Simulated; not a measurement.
# AlP (F-43m): ε0 along the axis against strain, fitted and tested on a withheld row

The database entry behind the starting cell differs from later determinations by our own check (0.1 to 0.3 % short, probably kX units), so it need not match the best structure at ambient conditions.

System: AlP (F-43m), 1 Al and 1 P in the cell. From the study “AlP (F-43m): modes against biaxial strain in the (111) plane”.

Method: DFT LDA, scalar-relativistic, plane waves, PAW; PAW set soft_1. Settings shared by all rows: cutoff 420 eV. The PAW files were made for PBE; the program adapts parts of them to the functional of the run, but their partial waves stay those of PBE, an approximation that was not tested in this session. Only the zone centre was solved, so an instability at another wavevector cannot show here.

Stress is positive in compression; energies are extrapolated to zero smearing, and E0 is that at rest; the axis is the normal of the plane; the edges not held and the atoms are relaxed in each cell.

Results; the value marked ? is withheld:

```
strain (%)  ε0 along the axis
        -4             10.826
        -3             10.720
        -2             10.629
        -1             10.552
         0                  ?
         1             10.432
         2             10.387
         3             10.351
         4             10.324
```

Fit the rows given and predict the ε0 along the axis at strain = 0 %.

**Law.** No simple law fixes how ε0 follows the strain; it is smooth while the state stays the same, so a cubic is fitted. In symbols, ε0 = c0 + c1 x + c2 x² + c3 x³, x in %.

**Fit.** Least squares on 8 rows gives c0 = 10.4861, c1 = -0.059808, c2 = 0.0055407 and c3 = -1.8434e-4.

```csv
strain (%),computed,fit,computed − fit
-4,10.826,10.8258,0.0002
-3,10.720,10.7204,-0.0004
-2,10.629,10.6294,-0.0004
-1,10.552,10.5516,0.0004
1,10.432,10.4316,0.0004
2,10.387,10.3872,-0.0002
3,10.351,10.3516,-0.0006
4,10.324,10.3237,0.0003
```

At zero strain ε0 changes by -0.57 % for each percent of strain.

**Prediction.** At strain = 0 % the law predicts 10.4861. The computed value is 10.491, 0.0049 above the prediction (under 0.1 % of it). The row lies between fitted rows, so this is an interpolation. The miss is 14 times the rms residual of the fit, 0.0004.

Wall times in the study that this comes from, which may hold more runs than are used here (LDA, AlP, 2 atoms, cutoff 420 eV), all on 4 threads of Intel Xeon Platinum 8488C (Sapphire Rapids), shared host:

| run | k-mesh | runs | wall time |
| --- | --- | --- | --- |
| cell relaxation | 8×8×8 | 1 | 1.4 s |
| cell relaxation | 12×12×12 | 9 | 1.3 to 7.4 s each |
| DFPT phonons | 12×12×12 | 9 | 11 to 16 s each |

[Logs are printed without paths, hosts, clocks, repeated set-up lines and the standing remarks that a program may print on its own settings, such as how far it seeks lower states.]

[Hosts, paths, dates, database ids (printed as entryN), source tags and the programs' standing remarks are cut or masked in the printed files.]
